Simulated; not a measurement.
# Zr_Y (+1) in a 36-atom cell of YOF (R-3m), part 2 of 2

Aim: the structure, spin and electronic states of Zr_Y in YOF (R-3m) with charge +1. The model is a cell of 36 host atoms with 1 Y taken out and 1 Zr put in.

Plane-wave PAW DFT, PBEsol and LDA; relaxation and single points of a defect supercell at fixed charge in a uniform background.

So far. Step 3 (Single point on the relaxed structure): Under PBEsol at one point at (¼, ¼, ¼), the highest filled state is spread over 11 of 36 atoms, and the lowest empty one, 4.94 eV above it, is spread over 5 of 36 atoms.

## 5. A variation

The same structure is run with another model, to see what that does to the forces and levels; the change is named below.

qp1.try1/input.yaml reads:

```yaml
crystal:
  lattice:
    - [-3.7741852, 6.53708052, 0.0]
    - [-11.32255559, 0.0, 0.0]
    - [-1.8870926, 1.08951342, 6.27299346]
  atoms:
    - { symbol: "Y", position: [0.13037491, 0.08650567, 0.22591133] }
    - { symbol: "Y", position: [0.37170757, 0.24707542, 0.77684369] }
    - { symbol: O, position: [0.18502871, 0.12653577, 0.86810991] }
    - { symbol: O, position: [0.31166258, 0.20674022, 0.13612109] }
    - { symbol: F, position: [0.43503676, 0.29165617, 0.3897041] }
    - { symbol: F, position: [0.06628567, 0.04183834, 0.61153991] }
    - { symbol: "Y", position: [0.13346862, 0.41513178, 0.22730396] }
    - { symbol: "Y", position: [0.37114775, 0.58094074, 0.76873833] }
    - { symbol: O, position: [0.1874493, 0.4622029, 0.87058799] }
    - { symbol: O, position: [0.33471369, 0.53172093, 0.13923927] }
    - { symbol: F, position: [0.43812708, 0.62082414, 0.38812835] }
    - { symbol: F, position: [0.0644569, 0.37760239, 0.61249541] }
    - { symbol: "Y", position: [0.13077615, 0.75371091, 0.22369845] }
    - { symbol: "Y", position: [0.37130335, 0.91301533, 0.77795373] }
    - { symbol: O, position: [0.19154205, 0.78859558, 0.86598443] }
    - { symbol: O, position: [0.31138593, 0.8739434, 0.13626228] }
    - { symbol: F, position: [0.43566783, 0.95647613, 0.39078136] }
    - { symbol: F, position: [0.06426259, 0.71008135, 0.60466035] }
    - { symbol: "Y", position: [0.62822041, 0.08611536, 0.2271662] }
    - { symbol: "Y", position: [0.8729303, 0.2460103, 0.77028613] }
    - { symbol: O, position: [0.69080105, 0.12758589, 0.86880975] }
    - { symbol: O, position: [0.79860666, 0.22281979, 0.14116186] }
    - { symbol: F, position: [0.93457436, 0.291192, 0.3906413] }
    - { symbol: F, position: [0.56455485, 0.04306008, 0.61509982] }
    - { symbol: Zr, position: [0.63284202, 0.42187493, 0.20243217] }
    - { symbol: "Y", position: [0.87321432, 0.58106814, 0.7723563] }
    - { symbol: O, position: [0.68780498, 0.4580679, 0.870541] }
    - { symbol: O, position: [0.80047566, 0.53076086, 0.13832911] }
    - { symbol: F, position: [0.94154977, 0.6193009, 0.37733513] }
    - { symbol: F, position: [0.56781416, 0.37821252, 0.59732805] }
    - { symbol: "Y", position: [0.62809699, 0.75334349, 0.22495204] }
    - { symbol: "Y", position: [0.870511, 0.9137447, 0.77885799] }
    - { symbol: O, position: [0.69263684, 0.78881846, 0.86821588] }
    - { symbol: O, position: [0.81103182, 0.87418854, 0.13651583] }
    - { symbol: F, position: [0.93309146, 0.96151014, 0.38472724] }
    - { symbol: F, position: [0.57144604, 0.70639587, 0.60840458] }
  host:
    repeats: [2, 3, 1]
    atoms:
      - { symbol: "Y", position: [0.25873487, 0.25873487, 0.22379538] }
      - { symbol: "Y", position: [0.74126513, 0.74126513, 0.77620462] }
      - { symbol: O, position: [0.378469, 0.378469, 0.86459301] }
      - { symbol: O, position: [0.621531, 0.621531, 0.13540699] }
      - { symbol: F, position: [0.86985517, 0.86985517, 0.3904345] }
      - { symbol: F, position: [0.13014483, 0.13014483, 0.6095655] }
total_charge: 1
basis:
  ecutwfc: 420
  xc_grid: 3
hamiltonian:
  xc: pbesol
  dispersion: d3bj
  pseudopotentials: { kind: paw, source: jth }
kpoints:
  mp_grid: { grid: [1, 1, 1], shift: [0.25, 0.25, 0.25] }
scf:
  occupations: { method: fixed }
  max_iter: 100
output:
  forces: true
  eigenvalues: true
  charged_corrections:
    epsilon: [3.57, 3.57, 3.31]
    static_epsilon: [13.25, 13.25, 12.58]
    defect_position: [0.629214, 0.419476, 0.224714]
```

Started as:

```bash
dft run input.yaml --threads 2 --pin off --max-ram 3768MiB --backend cpu --events-out ev --progress --plain --runs-dir out
```

The job ended after 0.01 s (2 threads of Arm Neoverse V2, shared host; peak memory 0.08 GiB).

The input was rejected at the start.

The program's message: “Error: inconsistent input (hamiltonian.pseudopotentials.source, hamiltonian.xc, hamiltonian.pseudopotentials.xc_functional): this build's library has no table of `source: jth` for `kind: paw` and the …”

What was changed: basis.xc_grid = 3 (was 2), hamiltonian.dispersion = "d3bj" and hamiltonian.pseudopotentials = {"kind": "paw", "source": "jth"}.

## 6. A twin run

A result that moves with a numerical setting isn't converged in it, so settings are changed against the first run's last step.

qp1.try2/input.yaml, as its differences from qp1.try1/input.yaml of step 5:

```diff
@@ -54,7 +54,5 @@
   ecutwfc: 420
-  xc_grid: 3
+  xc_grid: 2
 hamiltonian:
   xc: pbesol
-  dispersion: d3bj
-  pseudopotentials: { kind: paw, source: jth }
 kpoints:
@@ -63,2 +61,4 @@
   occupations: { method: fixed }
+  initial_density: { chi_scale: 0.0 }
+  mixing: { preconditioner: ldos }
   max_iter: 100
```

It took 0.01 s on 2 threads; peak memory 0.08 GiB.

The program refused the input before any cycle.

The program's message: “Error: inconsistent input (scf.mixing.preconditioner, scf.occupations.method): ldos needs the smeared local DOS at the Fermi level to build its model. [...]”

What was changed: scf.initial_density.chi_scale = 0.0 and scf.mixing.preconditioner = "ldos".

From the caveats of place-levels on the PBEsol run of this state at one point at (¼, ¼, ¼), each cut to its opening words:

- charge +1: how wide its charge is, is not read beside other atoms or cores, and a band state would take no correction
- charge +1: its displacements don't fall off away from the defect: farther atoms stand 0.041 Å off the host's places

## 7. Summary of results

```
charge                                                                 : +1
total moment                                                           : none, the run has no spin polarisation
energy gained in the first finished relaxation of this state as set up : 1.22 eV, from the randomly displaced start
largest displacement from the ideal sites (PBEsol)                     : 0.17 Å
neighbours of Zr25 (PBEsol)                                            : O 2.05, O 2.06, O 2.06, O 2.08, F 2.45, F 2.46, F 2.48, F 2.48 Å
correction by place-levels, image charge and alignment (PBEsol)        : 0.15 eV
move of Zr25 off its site                                              : 0.13 Å
highest filled state at the first k-point                              : spread over 11 of 36 atoms
lowest empty state at the first k-point                                : 4.94 eV above it, spread over 5 of 36 atoms
```

At charge +1 the cell relaxes by 1.22 eV from its start (a figure that depends in part on that start) in its first finished relaxation; after the last one (PBEsol) atoms stand up to 0.17 Å from the ideal sites; at the first k-point the highest filled state is spread over 11 of 36 atoms and the lowest empty one lies 4.94 eV above it. place-levels (PBEsol) holds charge +1 at 0 μB, and puts (+1/0) at 4.52 eV above the valence top, with a gap of 4.95 eV. The energy fell by 1.217 eV from the randomly displaced start; against the sites as typed, O22 ends farthest off, by 0.17 Å, once the mean shift is taken out. What this leaves open: one k-point off the zone centre stands for the whole zone; the images are only 6.6 Å apart; PBEsol makes the gap too small and tends to spread out bound carriers.

[Logs are printed without paths, hosts, clocks, repeated set-up lines and the standing remarks that a program may print on its own settings, such as how far it seeks lower states.]

[Hosts, paths, dates, database ids (printed as entryN), source tags and the programs' standing remarks are cut or masked in the printed files.]

[A defect's name tells the site on which it was built; relaxed atoms can leave that site.]

[For some hosts the program warned that the k-mesh of the response run may be too coarse for force constants and the static dielectric constant; such warnings are not shown here.]
